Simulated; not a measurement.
Related calculations, starting from GaP (F-43m).

```yaml
crystal:
  lattice:
    - [0.00000, 2.72525, 2.72525]
    - [2.72525, 0.00000, 2.72525]
    - [2.72525, 2.72525, 0.00000]
  atoms:
    - { symbol: Ga, position: [0.00000, 0.00000, 0.00000] }
    - { symbol: P, position: [0.25000, 0.25000, 0.25000] }
```

The cell and positions come from the Crystallography Open Database and are kept as given unless a step says otherwise.

G0W0 on PBE, 8×8×8 mesh, hard PAW files, bands and screening cutoff raised together. Program: an electronic-structure code.

```
               run  1000 / bands  G0W0 gap (eV)
1102 bands, 520 eV        0.9074          2.244
 376 bands, 250 eV          2.66          2.212
 181 bands, 150 eV         5.525          2.162
```

Fit the values against 1000 / bands by a straight line and predict the withheld run, 693 bands, 380 eV (1000 / bands = 1.443). How good is the prediction?

Least squares: the means are x = 3.031 and y = 2.206 eV; Σ(x − x̄)(y − ȳ) = -0.1922 and Σ(x − x̄)² = 10.87, so the slope is -0.01768.

G0W0: 2.260 −0.01768 x eV, with an r.m.s. residual of 0.001 eV. It predicts 2.234 eV; the run gave 2.233 eV, a miss of −0.001 eV, 1 % of the range of the series. The prediction is good.

The intercept estimates the gap at the basis limit on this mesh; the two highest rungs alone give 2.262 eV.

Limits: not at the basis limit; no spin-orbit coupling.

Wall times in the study that this comes from, which may hold more runs than are used here (G0W0, PBE, GaP, 2 atoms, k-mesh 8×8×8, cutoff 1020 eV, contour deformation), all on 1 × NVIDIA H100 80GB HBM3 (shared by up to 6 runs) with 3 threads of AMD EPYC 7R13 (Zen 3), shared host:

| empty bands | screening cutoff | wall time |
| --- | --- | --- |
| 168 | 150 eV | 72 s |
| 363 | 250 eV | 2.2 min |
| 680 | 380 eV | 5.6 min |
| 1089 | 520 eV | 12 min |

[Paths, hosts, dates, memory and timing lines, banners, echoed tables and standing remarks are left out of the program output.]

[Logs are printed without paths, hosts, clocks, repeated set-up lines and the standing remarks that a program may print on its own settings, such as how far it seeks lower states.]

[Runs of the session that timed out or met a known fault of the program may be left out.]

[Cells called generated may have been cut or substituted from an entry of the Crystallography Open Database or the Materials Project.]

[Hosts, paths, dates, database ids (printed as entryN), source tags and the programs' standing remarks are cut or masked in the printed files.]
